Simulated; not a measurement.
# Br_O (0) in a 72-atom cell of SnO2 (P4_2/mnm), part 3 of 3

One charge state (0) of a substitutional impurity in SnO2 (P4_2/mnm), run in a cell of 72 host atoms with 1 O taken out and 1 Br put in.

Plane-wave PAW DFT, PBEsol; relaxation and single points of a defect supercell.

So far. Step 3 (Single point): Under PBEsol at the first k-point of a 2×2×2 shifted mesh, the highest filled state is spin up, spread over 70 of 72 atoms, and the lowest empty one, 0.03 eV above it, is spin down, spread over 70 of 72 atoms.

**4. One more run at this charge**

Level of this step: plane-wave DFT, LDA; single point of a neutral defect supercell on the structure relaxed with PBEsol, settings changed; PAW set soft_1.

The same structure is run with another model, to see what that does to the forces and levels; the change is named below.

q0_M1.try0/input.yaml reads:

```yaml
crystal:
  lattice:
    - [9.53658641, 0.0, 0.0]
    - [0.0, 9.53787139, 0.0]
    - [0.0, 0.0, 9.63413874]
  atoms:
    - { symbol: Sn, position: [0.2499477, 0.24848689, 0.16572915] }
    - { symbol: Sn, position: [0.00437222, -0.005846, -0.0001731] }
[... 9 atom lines left out ...]
    - { symbol: O, position: [0.34916951, 0.34630658, 0.33304327] }
[... 5 atom lines left out ...]
    - { symbol: O, position: [0.34924634, 0.34608004, 0.66699633] }
[... 6 atom lines left out ...]
    - { symbol: Sn, position: [0.21063018, 0.77104771, 0.4997609] }
[... 1 atom line left out ...]
    - { symbol: O, position: [0.14812527, 0.65409494, 0.33300213] }
    - { symbol: Br, position: [0.43082345, 0.64181095, 0.49986302] }
[... 4 atom lines left out ...]
    - { symbol: O, position: [0.14808721, 0.65415785, 0.66634321] }
[... 2 atom lines left out ...]
    - { symbol: O, position: [0.33031969, 0.85948359, 0.66463999] }
[... 10 atom lines left out ...]
    - { symbol: O, position: [0.59593541, 0.39408597, 0.49982128] }
[... 14 atom lines left out ...]
    - { symbol: Sn, position: [0.51901071, 0.47667014, 0.318065] }
    - { symbol: O, position: [0.66772979, 0.63825042, 0.32994004] }
[... 4 atom lines left out ...]
    - { symbol: Sn, position: [0.51895079, 0.47656888, 0.68164076] }
    - { symbol: O, position: [0.66758433, 0.6383746, 0.66941584] }
[... 2 atom lines left out ...]
    - { symbol: O, position: [0.84331962, 0.85068212, 0.66768299] }
  host:
    repeats: [2, 2, 3]
    atoms:
      - { symbol: Sn, position: [0.5, 0.5, 0.5] }
      - { symbol: Sn, position: [0.0, 0.0, 0.0] }
      - { symbol: O, position: [0.3062512, 0.30634092, 0.0] }
      - { symbol: O, position: [0.8062512, 0.19365908, 0.5] }
      - { symbol: O, position: [0.1937488, 0.80634092, 0.5] }
      - { symbol: O, position: [0.6937488, 0.69365908, 0.0] }
basis:
  ecutwfc: "250 eV"
  xc_grid: 2
hamiltonian:
  xc: lda
  pseudopotentials: { kind: paw, paw: { folder: soft_1 }, xc_functional: pbe }
kpoints:
  mp_grid: { grid: [1, 1, 1], shift: [0.25, 0.25, 0.25] }
magnetization:
  spin_polarized: true
  initial_magnetization: 1
  spin_locking: { lock_magnetization: hard }
scf:
  occupations: { method: fixed }
  max_iter: 60
output:
  forces: true
  eigenvalues: true
  charged_corrections:
    epsilon: [4.6, 4.6, 4.91]
    static_epsilon: [13.48, 13.48, 10.41]
    defect_position: [0.403126, 0.59683, 0.5]
```

Started as:

```bash
dft run input.yaml --threads 4 --pin off --max-ram 7536MiB --backend cpu --events-out ev --progress --plain --runs-dir out
```

Numbers of over 12 decimals in the logs are rounded to 6 here.

Log:

```text
[...]
Warning: basis.ecutwfc = 250 eV is below the records' recommended 420 eV, and the density's cutoff is lower with it unless basis.ecutrho_ratio is high enough to keep the records' density cutoff: compare with a run at a higher cutoff
[...]
Crystal: 72 atoms, lattice volume = 876.309 Å³
Basis set: ecut = 250 eV, 7881 PW (Γ), exchange–correlation on 100×100×100 points (8 copies of the dense FFT grid, shifted against one another)
Bands: 385, of which v1, the nominal top of the filled ones, is band 313 counted from 1 (312 counted from 0)
Symmetry: 1 space group operations
[...]
k-points: 1
[...]
Starting moments: Σ|m| = 1 μB on 72 of 72 sites
[...]
SCF iter   1: F=—  HF=-169833.052883 eV  |F-HF|=—  |Δ(HF+E_count)|=         —  Δρ=3.65e-2 (↑3.56e-2 ↓3.65e-2)  dr2=2.19e1  dr2_m=5.09e-3  M=1.000 μB ∫|m|=1.013 μB  β_m=0.30  ethr=3.10e-3  ⟨swp⟩=5.0  Hψ=2480  notcnv=0  defer=140
[...]
SCF iter  11: F=-169824.567773 eV  HF=-169824.567773 eV  |F-HF|=1.49e-8  |Δ(HF+E_count)|=   2.57e-8  Δρ=9.53e-7 (↑9.44e-7 ↓9.53e-7)  dr2=2.81e-8  dr2_m=6.18e-12  M=1.000 μB ∫|m|=1.026 μB  ethr=1.60e-11  ⟨swp⟩=3.0  Hψ=1786  notcnv=0
SCF 1 converged in 11 iterations: F = -169824.567773 eV  dr2 = 2.81e-8
[...]
SCF converged after 11 iterations
[...]
Magnetization: 1.0000 μB (313.0000 up, 312.0000 down)
Absolute magnetization: 1.0118 μB (∫|ρ↑−ρ↓|, with the PAW one-centre terms)
[...]
Per-site moments (μB) at R_I (Å): [(0.0068838, 0.849104), (0.00566127, 0.842365), (0.010340, 0.850493), [... 69 left out ...]
Free energy (F): -169824.567773 eV
[...]
Internal energy: -169824.567773 eV  (E = F + TS)
E sigma→0 (E₀):  -169824.567773 eV
Fermi energy:    11.001186 (↑ 11.001186, ↓ 9.002862) eV
[...]
--- Forces (eV/Å), atoms counted from 1 ---
  atom   1  Sn     0.01070038     0.02010197     0.02132448
  atom   2  Sn    -0.05549562     0.05607211    -0.00003492
  [... 9 atoms left out ...]
  atom  12  O     -0.03228077    -0.12015330    -0.05348697
  [... 5 atoms left out ...]
  atom  18  O     -0.03559339    -0.10710099     0.06020606
  [... 6 atoms left out ...]
  atom  25  Sn     0.24404832    -0.06023586    -0.00043368
  [... 1 atom left out ...]
  atom  27  O     -0.08783777    -0.04560122    -0.09546992
  atom  28  Br     0.00375596    -0.02061429    -0.00616798
  [... 4 atoms left out ...]
  atom  33  O     -0.07445955    -0.05947710     0.07160198
  [... 13 atoms left out ...]
  atom  47  O      0.04136658     0.01761043     0.00492352
  [... 14 atoms left out ...]
  atom  62  Sn    -0.06492437     0.15342216     0.09552415
  [... 5 atoms left out ...]
  atom  68  Sn    -0.06244895     0.14745252    -0.09548757
  atom  69  O     -0.02019150     0.01305346     0.01784636
  [... 3 atoms left out ...]
  max |Σ_I F_I| component: 1.35e-5 eV/Å
--- Band table (eV) ---
[...]
```

Run time: 20 s. Hardware: 4 threads of Intel Xeon Platinum 8223CL at 3.00GHz (Skylake/Cascade Lake), shared host; peak memory 1.8 GiB.

The run converged with other settings, drawn as a test and not checked for convergence; the results below rest on the first set.

What was changed: hamiltonian.xc = "lda" (was "pbesol") and basis.ecutwfc = "250 eV" (was 420).

From the caveats of place-levels on the PBEsol run of this state at a 2×2×2 shifted mesh, each cut to its opening words:

- charge 0 (1 μB): a band-filling correction moves a carrier to the host's band edge, which changes its energy by -0.976 eV
- charge 0 (1 μB): its displacements don't fall off away from the defect: farther atoms stand 0.072 Å off the host's places

**5. What came out**

| Quantity | Value |
| --- | --- |
| charge | 0 |
| total moment | 1.00 μB, locked in the input |
| energy gained in the first finished relaxation of this state as set up | 8.45 eV, from the randomly displaced start |
| largest displacement from the ideal sites | 0.51 Å |
| neighbours of Br28 | Sn 2.43, Sn 2.50, Sn 2.50, O 2.78, O 2.78, O 2.79, O 2.79, O 2.84 Å |
| move of Br28 off its site | 0.51 Å |
| highest filled state at the first k-point | spin up, spread over 70 of 72 atoms |
| lowest empty state at the first k-point | 0.03 eV above it, spin down, spread over 70 of 72 atoms |

**Reading.** At charge 0 the cell relaxes by 8.45 eV from its start (a figure that depends in part on that start) in its first finished relaxation; after the last one (PBEsol) atoms stand up to 0.51 Å from the ideal sites; at the first k-point the highest filled state is spread over 70 of 72 atoms and the lowest empty one lies 0.03 eV above it. place-levels (PBEsol) holds charge 0 at 1 μB, and puts (+1/0) at 0.93 eV (with band filling) above the valence top, with a gap of 0.92 eV. The energy fell by 8.445 eV from the randomly displaced start; against the sites as typed, Br28 ends farthest off, by 0.51 Å, once the mean shift is taken out. Under PBEsol at a 2×2×2 shifted mesh, the place-levels run that reads this state adds a band-filling term of -0.98 eV, which it does where it finds carriers beyond a band edge of the host. Under PBEsol the spin or a carrier reads as spread out; as far as it is, those hyperfine couplings shrink as the cell grows and aren't those of a centre alone. What this leaves open: PBEsol makes the gap too small and tends to spread out bound carriers; spin–orbit coupling, which can matter with heavy atoms, is left out.

[Logs are printed without paths, hosts, clocks, repeated set-up lines and the standing remarks that a program may print on its own settings, such as how far it seeks lower states.]

[Hosts, paths, dates, database ids (printed as entryN), source tags and the programs' standing remarks are cut or masked in the printed files.]

[A defect's name tells the site on which it was built; relaxed atoms can leave that site.]

[For some hosts the program warned that the k-mesh of the response run may be too coarse for force constants and the static dielectric constant; such warnings are not shown here.]
